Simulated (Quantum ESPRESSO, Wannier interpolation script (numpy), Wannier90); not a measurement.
# Os: intrinsic spin Hall effect, part 2 of 2

How well does Os turn a charge current into a spin current?

Quantum ESPRESSO and Wannier90; PBE, plane waves, spinors with spin–orbit coupling; Wannier interpolation.

So far. Step 2 (Self-consistent run): The run, held to time reversal, converged; its Fermi energy lies at 26.47 eV on this program's zero.

### Step 7. Check of the interpolation

Level of this step: PBE plane-wave DFT on spinors with spin-orbit coupling, PseudoDojo norm-conserving fully relativistic potentials; Wannier interpolation (Wannier90).

Before any sum the model is held against the path.

Contents of w.win:

```
(the same file with)
geninterp = true
```

Started as:

```console
> OMP_NUM_THREADS=1 postw90.x w > geninterp.out
```

Log:

```text
[excerpt: banners, tables of k-points and intermediate centres left out]
                                    SYSTEM
                                    ------
                              Lattice Vectors (Ang)
                    a_1     2.734100   0.000000   0.000000
                    a_2    -1.367050   2.367800   0.000000
                    a_3     0.000000   0.000000   4.319700
                   Unit Cell Volume:      27.96488  (Ang^3)
                        Reciprocal-Space Vectors (Ang^-1)
                    b_1     2.298082   1.326798  -0.000000
                    b_2     0.000000   2.653596   0.000000
                    b_3     0.000000  -0.000000   1.454542
 *----------------------------------------------------------------------------*
 |   Site       Fractional Coordinate          Cartesian Coordinate (Ang)     |
 +----------------------------------------------------------------------------+
 | os   1   0.33333   0.66667   0.25000   |   -0.00000   1.57853   1.07993    |
 | os   2   0.66667   0.33333   0.75000   |    1.36705   0.78927   3.23977    |
 *----------------------------------------------------------------------------*
 *-------------------------------- POSTW90 -----------------------------------*
 |  Number of Wannier Functions               :                36             |
 |  Number of electrons per state             :                 1             |
 |  Scissor shift applied to conduction bands :             0.000             |
 |  Number of valence bands                   :       not defined             |
 |  Fermi energy (eV)                         :             0.000             |
 |  Output verbosity (1=low, 5=high)          :                 1             |
 |  Timing Level (1=low, 5=high)              :                 1             |
[... cut ...]
 *----------------------------------------------------------------------------*
 *----------------------------------------------------------------------------*
 *------------------------Generic Band Interpolation--------------------------*
 |  Compute Properties at given k-points      :                 T             |
 |  Calculate band gradients                  :                 F             |
 |  Write data into a single file             :                 T             |
 *----------------------------------------------------------------------------*
 *---------------------------------- K-MESH ----------------------------------*
 +----------------------------------------------------------------------------+
 |                    Distance to Nearest-Neighbour Shells                    |
 |                    ------------------------------------                    |
 |          Shell             Distance (Ang^-1)          Multiplicity         |
 |          -----             -----------------          ------------         |
 +----------------------------------------------------------------------------+
 | The b-vectors are chosen automatically                                     |
 | The following shells are used:                       1,  2                 |
 +----------------------------------------------------------------------------+
 |                        Shell   # Nearest-Neighbours                        |
 |                        -----   --------------------                        |
 |                          1               6                                 |
 |                          2               2                                 |
 +----------------------------------------------------------------------------+
 | Completeness relation is fully satisfied [Eq. (B1), PRB 56, 12847 (1997)]  |
 +----------------------------------------------------------------------------+
 |                  b_k Vectors (Ang^-1) and Weights (Ang^2)                  |
 |                  ----------------------------------------                  |
 |            No.         b_k(x)      b_k(y)      b_k(z)        w_b           |
 |            ---        --------------------------------     --------        |
 +----------------------------------------------------------------------------+
 |                           b_k Directions (Ang^-1)                          |
 |                           -----------------------                          |
 |            No.           x           y           z                         |
 |            ---        --------------------------------                     |
 +----------------------------------------------------------------------------+
 Reading restart information from file w.chk :
 written on   at 22:15:07 ... done
 *---------------------------------------------------------------------------*
 |                      Generic Band Interpolation routines                  |
 *---------------------------------------------------------------------------*
 |                                All done.                                  |
 *---------------------------------------------------------------------------*
 *===========================================================================*
 *===========================================================================*
 All done: postw90 exiting
```

Wannier model against the run's bands. The electronic bands at the labelled points (eV, zero at the Fermi level; # counts the bands kept):

```csv
point,#11,#12,#13,#14,#15,#16,#17,#18
Γ,-1.99,-1.99,-1.73,-1.73,-1.37,-1.37,-0.31,-0.31
halfway,-2.19,-2.19,-1.20,-1.20,-0.79,-0.79,-0.35,-0.35
M,-2.00,-2.00,1.91,1.91,2.21,2.21,2.76,2.76
halfway,-1.86,-1.86,1.41,1.41,1.95,1.95,2.24,2.24
K,-1.48,-1.48,1.10,1.10,1.57,1.57,1.92,1.92
halfway,-2.09,-2.09,-1.04,-1.04,-0.19,-0.19,0.73,0.73
Γ,-1.99,-1.99,-1.73,-1.73,-1.37,-1.37,-0.31,-0.31
halfway,-2.56,-2.56,-1.94,-1.94,-0.80,-0.80,-0.56,-0.56
A,-3.11,-3.11,-3.11,-3.11,0.68,0.68,0.68,0.68
halfway,-1.98,-1.98,-1.98,-1.98,0.70,0.70,0.70,0.70
L,-0.39,-0.39,-0.39,-0.39,2.19,2.19,2.19,2.19
```

The same for DFT:

```csv
point,#11,#12,#13,#14,#15,#16,#17,#18
Γ,-1.99,-1.99,-1.73,-1.73,-1.37,-1.37,-0.31,-0.31
M,-2.00,-2.00,1.91,1.91,2.21,2.21,2.76,2.76
K,-1.48,-1.48,1.10,1.10,1.57,1.57,1.92,1.92
Γ,-1.99,-1.99,-1.73,-1.73,-1.37,-1.37,-0.31,-0.31
A,-3.09,-3.09,-3.09,-3.09,0.68,0.68,0.68,0.68
L,-0.39,-0.39,-0.39,-0.39,2.18,2.18,2.18,2.18
```

Numbers from this step:

```
miss along the path near the Fermi energy, r.m.s.  : 0.0229 eV
miss along the path near the Fermi energy, largest : 0.2268 eV
```

### Step 8. Sums over the zone

The spin Berry curvature peaks sharply where spin–orbit coupling splits states near the Fermi energy, so the sum is repeated on finer meshes, and a temperature smooths the occupation step.

A script takes Wannier90's subspace and gauge as they are, with no iterations of its own, and reads the exact spin matrices. Pairs of states closer than 0.02 eV are damped in the spin and orbital sums (the key broadening serves the optics alone). Meshes are rounded to multiples of the Wannier mesh, and the results are averaged over the point group, which imposes its zeros and equalities. 

Contents of berry.in:

```
seed = w
model = wannier90
reduce_mesh = true
fermi_energy = 26.47242
temperature = 300
threads = 4
electrons = 16
meshes = 36 36 18  72 72 36  108 108 54
outer_window = 15.13 70.27
frozen_window = 15.13 29.47
broadening = 0.2
```

Started as:

```console
> python berry.py berry.in
```

Log:

```text
Wannier interpolation of Berry-phase quantities

 bands 74, functions 36, k-points 108 (6 6 3), neighbours 8
 states in the outer window: 68 to 72; frozen: 20 to 24
 subspace: Omega_I = 30.4675 A^2 [...]; least singular value of the projections 6.36e-02; [...]; share on the trial orbitals 0.9862
 total spread 52.2194 A^2
   n      centre (A)                     spread (A^2)
   1    0.0000    1.5785    1.0799     1.9933
   2    0.0000    1.5785    1.0799     1.9933
   3    0.0000    1.5785    1.0799     2.1710
   4    0.0000    1.5785    1.0799     2.1710
   5    0.0000    1.6123    1.0799     2.1720
   6    0.0000    1.6123    1.0799     2.1720
[...]
sums are averaged over 48 operations of the point group (24 with time reversal)
 Fermi level of the model for 16 electrons at 300 K: 26.3545 eV (-118 meV from the typed one)
 model ready after 9 s

 anomalous Hall conductivity at the Fermi level (S/cm)
   mesh            T = 0: yz          zx          xy    |  T: yz          zx          xy       seconds   points summed
   36   36   18          0.0         0.0         0.0  |         0.0         0.0         0.0      15.9     23328
   72   72   36          0.0         0.0         0.0  |         0.0         0.0         0.0      10.0     14364
  108  108   54          0.0         0.0         0.0  |         0.0         0.0         0.0      27.5     39960
 mesh 36 36 18: spin Hall z:xy x:yz y:zx     -63.8    -214.0    -116.5; orbital    5397.3    6417.9    5385.0; Nernst   0.000   0.000   0.000
 mesh 72 72 36: spin Hall z:xy x:yz y:zx     -60.4    -218.4    -105.4; orbital    5422.5    6405.8    5348.8; Nernst   0.000   0.000   0.000
 mesh 108 108 54: spin Hall z:xy x:yz y:zx     -62.9    -220.0    -119.7; orbital    5424.4    6407.7    5342.3; Nernst   0.000   0.000   0.000
 largest part removed by the averaging on the shifted mesh 36 36 18 (noise of model and mesh): ahc 0, shc 6, ohc 12

 at the Fermi level, T = 300 K: states below 16.000, density of states 1.183 /eV a cell
[...]
plasma energies xx yy zz (eV):    7.464    7.464    8.817
[...]
spin Hall conductivity ((hbar/e) S/cm); rows current, columns field
   x         0.0        0.0        0.0
             0.0        0.0     -220.0
             0.0      119.7        0.0
   y         0.0        0.0      220.0
             0.0        0.0        0.0
          -119.7        0.0        0.0
   z         0.0      -62.9        0.0
            62.9        0.0        0.0
             0.0        0.0        0.0
 orbital (atom-centred) Hall conductivity ((hbar/e) S/cm); rows current, columns field
   x         0.0        0.0        0.0
             0.0        0.0     6407.7
             0.0    -5342.3        0.0
   y         0.0        0.0    -6407.7
             0.0        0.0        0.0
          5342.3        0.0        0.0
   z         0.0     5424.4        0.0
         -5424.4        0.0        0.0
             0.0        0.0        0.0
[...]
done after 63 s
```

Elapsed: 63 s, on 4 threads; peak memory 0.49 GiB.

Counting electrons on the dense mesh moves the Fermi energy by -118 meV from the typed one; the mesh and smearing of the self-consistent run and the miss of the model all enter. All sums of the script use the moved value.

The model follows the run's bands within 1.5 eV of the Fermi energy to 23 meV r.m.s. and 227 meV at worst, inside the 50 and 400 meV that were set as limits.

On the meshes from coarse to fine the spin Hall component z:xy at 300 K reads -64, -60 and -63 (hbar/e) S/cm. The last step changes it by about 4 %.

T = 300 K, mesh [108, 108, 54]. The spin Hall conductivity by shift of the Fermi energy, zero at the neutral filling; values in (hbar/e) S/cm:

```csv
shift of the Fermi energy (eV),z:xy,x:yz,y:zx
-1.50,-270,-299,-346
-1.40,-199,-168,-303
-1.35,-133,-96.4,-274
-1.25,23,18.8,-221
-1.20,70.5,46.4,-188
-1.10,72.5,70.4,-48.2
-1.00,-16.6,63.6,50.2
-0.95,-79.7,15.4,40.1
-0.85,-203,-156,-68.1
-0.75,-278,-261,-143
-0.70,-296,-287,-159
-0.60,-303,-320,-166
-0.55,-298,-334,-164
-0.45,-276,-362,-159
-0.35,-241,-401,-153
-0.30,-219,-424,-149
-0.20,-168,-294,-139
-0.10,-116,-227,-129
-0.05,-89.8,-221,-127
0.00,-62.9,-220,-120
0.05,-36.6,-219,-115
0.10,-8.8,-217,-109
0.20,48.6,-208,-94.1
0.30,116,-164,-50.6
0.35,154,-120,-12.9
0.45,247,28.9,85.1
0.55,330,195,209
0.60,354,213,253
0.70,389,20.9,307
0.75,404,-135,329
0.85,448,-49.8,405
0.95,515,32.7,568
1.00,539,23.3,602
1.10,540,-79.3,554
1.20,465,-193,510
1.25,401,-214,515
1.35,323,-55.1,592
1.40,308,57.2,633
1.50,340,222,698
```

### Step 9. Spin Hall conductivity by postw90

postw90 gives one component by its own formula, as a check of size and sign.

Contents of w.win:

```
(the same file with)
berry = true
berry_task = shc
shc_method = qiao
berry_kmesh = 24 24 12
shc_alpha = 1
shc_beta = 2
shc_gamma = 3
kubo_adpt_smr = false
kubo_smr_fixed_en_width = 0.1
fermi_energy_min = 25.4724
fermi_energy_max = 27.4724
fermi_energy_step = 0.1
```

Started as:

```console
> OMP_NUM_THREADS=1 mpirun -n 4 postw90.x w > shc.out
```

Log:

```text
[excerpt: banners, tables of k-points and intermediate centres left out]
                                    SYSTEM
                                    ------
                              Lattice Vectors (Ang)
                    a_1     2.734100   0.000000   0.000000
                    a_2    -1.367050   2.367800   0.000000
                    a_3     0.000000   0.000000   4.319700
                   Unit Cell Volume:      27.96488  (Ang^3)
                        Reciprocal-Space Vectors (Ang^-1)
                    b_1     2.298082   1.326798  -0.000000
                    b_2     0.000000   2.653596   0.000000
                    b_3     0.000000  -0.000000   1.454542
 *----------------------------------------------------------------------------*
 |   Site       Fractional Coordinate          Cartesian Coordinate (Ang)     |
 +----------------------------------------------------------------------------+
 | os   1   0.33333   0.66667   0.25000   |   -0.00000   1.57853   1.07993    |
 | os   2   0.66667   0.33333   0.75000   |    1.36705   0.78927   3.23977    |
 *----------------------------------------------------------------------------*
 *-------------------------------- POSTW90 -----------------------------------*
 |  Number of Wannier Functions               :                36             |
 |  Number of electrons per state             :                 1             |
 |  Scissor shift applied to conduction bands :             0.000             |
 |  Number of valence bands                   :       not defined             |
 |  Fermi energy     :      21 steps from   25.472 to   27.472 eV             |
 |  Output verbosity (1=low, 5=high)          :                 1             |
 |  Timing Level (1=low, 5=high)              :                 1             |
[... cut ...]
 +----------------------------------------------------------------------------+
 | Completeness relation is fully satisfied [Eq. (B1), PRB 56, 12847 (1997)]  |
 +----------------------------------------------------------------------------+
 |                  b_k Vectors (Ang^-1) and Weights (Ang^2)                  |
 |                  ----------------------------------------                  |
 |            No.         b_k(x)      b_k(y)      b_k(z)        w_b           |
 |            ---        --------------------------------     --------        |
 +----------------------------------------------------------------------------+
 |                           b_k Directions (Ang^-1)                          |
 |                           -----------------------                          |
 |            No.           x           y           z                         |
 |            ---        --------------------------------                     |
 +----------------------------------------------------------------------------+
 Reading restart information from file w.chk :
 written on   at 22:15:07 ... done
 Reading overlaps from w.mmn in get_AA_R
 Reading spin matrices from w.spn in get_SS_R : Created
 Reading spin matrices from w.spn in get_SHC_R : Created
 Reading overlaps from w.mmn in get_SHC_R
 Properties calculated in module  b e r r y
   * Spin Hall Conductivity
     Qiao's SHC (Phys.Rev.B 98.214402)
     Fermi energy scan
 Calculation started
 Interpolation grid: 24 24 12
 Using fixed smearing
       fixed smearing width    0.100 eV
 Output data files related to Spin Hall conductivity:
   * w-shc-fermiscan.dat
 All done: postw90 exiting
```

T = 0 K, mesh [24, 24, 12]. The spin Hall conductivity, z:xy by shift of the Fermi energy, zero at the Fermi energy typed for the model:

```csv
shift of the Fermi energy (eV),"spin Hall conductivity, z:xy ((hbar/e) S/cm)"
-1.000,-235
-0.900,-250
-0.800,-298
-0.700,-271
-0.600,-254
-0.500,-378
-0.400,-214
-0.300,-73.1
-0.200,-45.5
-0.100,16
0.000,-76.9
0.100,-90.3
0.200,81.8
0.300,168
0.400,308
0.500,262
0.600,422
0.700,534
0.800,425
0.900,426
1.000,446
```

The scan is centred on the Fermi energy typed for the model. At zero temperature and on this coarse mesh it is a rough check: at zero shift it gives -76.9, and the dense sum at 300 K gave -62.9 for this component, at a Fermi energy moved by -118 meV. The two also damp close pairs of states differently (0.1 and 0.02 eV), which matters where spin–orbit splittings are that small.

### Step 10. Size in conductance quanta

The volume an atom is 13.98 Å³, and its cube root, d = 2.41 Å, serves as a length scale. One conductance quantum over that length gives (e²/h)/d = 3.874×10⁻⁵ S / 2.41×10⁻⁸ cm = 1607 S/cm. The computed -63 (ħ/e) × S/cm is -0.04 of that. For a sample with a resistivity of 50 μΩ cm (σ = 2×10⁴ S/cm, a value assumed for the example) the spin Hall angle, θ = (2e/ħ) σ_s/σ, would be 2 × -63/20000 = -0.63 %; authors who leave out the factor 2 quote half of that.

### Step 11. What came out

```json
{
 "spin Hall conductivity z:xy (spin:current,field) at 300 K": "-63 (hbar/e) S/cm",
 "Wannier functions": "36, miss along the path 23 meV r.m.s. near the Fermi energy"
}
```

The spin Hall conductivity z:xy is -63 (hbar/e) S/cm, a small value. The largest component of the tensor is another one, x:yz with -220 on the last mesh and -218 on the one before. Only the intrinsic part is computed; wherever there are carriers, scattering adds side-jump and skew parts of either sign.

[Logs and program files are shortened in this print: banners, set-up blocks, solver, clock and traceback lines can be left out without a mark of their own.]

[Logs are printed without paths, hosts, clocks, repeated set-up lines and the standing remarks that a program may print on its own settings, such as how far it seeks lower states.]

[Hosts, paths, dates, database ids (printed as entryN), source tags and the programs' standing remarks are cut or masked in the printed files.]

[Where a cell is said to come from a database of computed structures, the database is the Materials Project.]

[Lattice constants of own cells that a recipe calls measured were typed without a cited source.]

[This study's Quantum ESPRESSO runs used version 7.5.]
